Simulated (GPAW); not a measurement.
# KI: plasmons and their dispersion

What would EELS show for KI at finite q?

Program: GPAW 26.7.0. Level of theory: DFT, PBE, plane-wave PAW (GPAW data sets), scalar-relativistic, RPA, finite momentum transfer. Results are calculated unless marked as measured.

Most raw output is cut from this account.

### 1. The starting structure

The structure is cubic, space group Fm-3m (No. 225). The conventional cell has a = 7.066 Å, b = 7.066 Å, c = 7.066 Å, α = 90.00°, β = 90.00°, γ = 90.00°. I has 6 K at 3.53 Å nearest. Nearest to K lie 6 I at 3.53 Å. Farther neighbours and most contacts between anions are not listed.

### 2. Ground state

First the ground state: is it a metal or has it a gap?

This step: DFT, PBE, plane-wave PAW (GPAW data sets), scalar-relativistic, ground state (GPAW 26.7.0).

Contents of gs.py:

```python
from ase import Atoms
from ase.dft.bandgap import bandgap
from gpaw import GPAW, PW, FermiDirac

atoms = Atoms(['I', 'K'],
              cell=[[0.000000000000, 3.532775000000, 3.532775000000],
                    [3.532775000000, 0.000000000000, 3.532775000000],
                    [3.532775000000, 3.532775000000, 0.000000000000]],
              scaled_positions=[[0.500000000000, 0.500000000000, 0.500000000000],
                                [0.000000000000, 0.000000000000, 0.000000000000]],
              pbc=[True, True, True])
atoms.calc = GPAW(mode=PW(500), xc='PBE', kpts={'size': (6, 6, 6), 'gamma': True},
                  occupations=FermiDirac(0.05), maxiter=150, txt='gs.txt')
print('energy (eV)', atoms.get_potential_energy())
print('Fermi level (eV)', atoms.calc.get_fermi_level())
print('valence electrons', atoms.calc.get_number_of_electrons())
print('gap (eV)', bandgap(atoms.calc, output=None)[0])
print('direct gap (eV)', bandgap(atoms.calc, direct=True, output=None)[0])
atoms.calc.write('gs.gpw')
```

On the command line:

```console
$ OMP_NUM_THREADS=1 python gs.py
```

It took 13 s on 1 thread of Arm Neoverse N1, shared host; peak memory 0.15 GiB.

This step gave:

- energy: -5.722 eV
- Fermi energy: 2.227 eV
- gap on the k-mesh: 3.977 eV
- direct gap on the mesh: 3.977 eV
- electrons: 16

There is a gap, 3.98 eV on this mesh (points off the mesh can give less).

### 3. Bands for the response

At the fixed density, many empty bands are solved on the mesh of the response, since the spectrum sums over them.

This step: DFT, PBE, plane-wave PAW (GPAW data sets), scalar-relativistic, bands at fixed density (GPAW 26.7.0).

Contents of nscf.py:

```python
from ase.dft.bandgap import bandgap
from gpaw import GPAW, FermiDirac

calc = GPAW('gs.gpw').fixed_density(kpts={'size': (9, 9, 9), 'gamma': True}, nbands=78, convergence={'bands': 72},
                                    occupations=FermiDirac(0.001), txt='nscf.txt')
print('gap (eV)', bandgap(calc, output=None)[0])
print('direct gap (eV)', bandgap(calc, direct=True, output=None)[0])
print('top band over the Fermi level (eV)', min(calc.get_eigenvalues(kpt=k)[71] for k in range(len(calc.get_ibz_k_points()))) - calc.get_fermi_level())
calc.write('full.gpw', mode='all')
```

On the command line:

```console
$ OMP_NUM_THREADS=1 python nscf.py
```

Run time: 6.6 min. Hardware: 1 thread; peak memory 0.27 GiB.

### 4. Loss at finite momentum

At finite momentum transfer the loss function −Im 1/ε shows plasmons and single-particle transitions.

This step: DFT, PBE, plane-wave PAW (GPAW data sets), scalar-relativistic, RPA, finite momentum transfer (GPAW 26.7.0).

Contents of eels.py:

```python
import numpy as np
from gpaw.response.df import DielectricFunction

df = DielectricFunction('full.gpw', frequencies={'type': 'nonlinear', 'domega0': 0.03, 'omega2': 8},
                        ecut=50,
                        eta=0.15,
                        nbands=72,
                        txt='df.txt')
for i, q_c in enumerate([[0.1111111111, 0.0000000000, 0.0000000000], [0.2222222222, 0.0000000000, 0.0000000000], [0.3333333333, 0.0000000000, 0.0000000000], [0.4444444444, 0.0000000000, 0.0000000000]]):
    df.get_eels_spectrum(xc='RPA', q_c=np.array(q_c), filename=f'eels_{i}.csv')
```

On the command line:

```console
$ OMP_NUM_THREADS=1 python eels.py
```

Wall time 4.7 min (1 thread); peak memory 0.35 GiB.

This step gave:

* centre of weight of the strongest loss peak in the window: 11.22 eV

The loss function −Im 1/ε(q,E) has structure finer than the step of the table below, so its rows give means over 2 eV, whole bins alone (the curve runs from 0 to 36 eV). Peaks (eV: height): q = 0.17 Å⁻¹ 10.4: 1.10, 11.6: 1.50, 14.8: 1.00, 23.6: 0.766; q = 0.34 Å⁻¹ 11.5: 1.37, 14.8: 0.971, 21.2: 0.728, 23.6: 0.733; q = 0.51 Å⁻¹ 11.4: 1.13, 14.8: 0.884, 17.2: 0.803, 19.4: 0.763; q = 0.68 Å⁻¹ 11.3: 0.911, 17.2: 0.827, 19.4: 0.796, 21.2: 0.772.

The momentum lies along (-0.58, 0.58, 0.58). The loss function −Im 1/ε(q,E) by energy loss; means over each step:

```csv
energy loss (eV),q = 0.17 Å⁻¹,q = 0.34 Å⁻¹,q = 0.51 Å⁻¹,q = 0.68 Å⁻¹
2,0.00290,0.00262,0.00227,0.00191
4,0.0231,0.0166,0.00943,0.00625
6,0.150,0.129,0.100,0.0719
8,0.285,0.272,0.249,0.216
10,0.637,0.604,0.553,0.481
12,0.809,0.748,0.649,0.535
14,0.634,0.615,0.584,0.537
16,0.655,0.667,0.673,0.656
18,0.587,0.625,0.671,0.698
20,0.631,0.631,0.646,0.660
22,0.474,0.479,0.493,0.509
24,0.522,0.503,0.487,0.483
26,0.516,0.502,0.483,0.471
28,0.361,0.363,0.360,0.362
30,0.395,0.394,0.387,0.391
32,0.470,0.464,0.449,0.447
34,0.290,0.284,0.277,0.275
```

### 5. Summary of results

```json
{
  "centre of weight of the strongest loss peak in the window (loss at finite momentum, q = 0.17 per Å)": "11.2 eV"
}
```

At q = 0.17 Å⁻¹ the loss function has distinct maxima near 10.5 eV, 11.5 eV, 14.8 eV and 23.6 eV. Loss at finite momentum: the centre of weight of the main loss peak, taken over the points above half height, moves from 11.2 eV at q = 0.17 Å⁻¹ to 11.1 eV at 0.68 Å⁻¹. Heights and fine structure depend on the k-mesh and the broadening typed. Spin-orbit coupling is left out although heavy atoms are present. The window ends at 36 eV, and stronger loss can lie above it. Excitons are missing, and the PBE gap sets the onset of loss too low as a rule.

[Machine, clock and banner lines and Python warnings are left out of the logs.]

[Logs are printed without paths, hosts, clocks, repeated set-up lines and the standing remarks that a program may print on its own settings, such as how far it seeks lower states.]

[Hosts, paths, dates, database ids (printed as entryN), source tags and the programs' standing remarks are cut or masked in the printed files.]
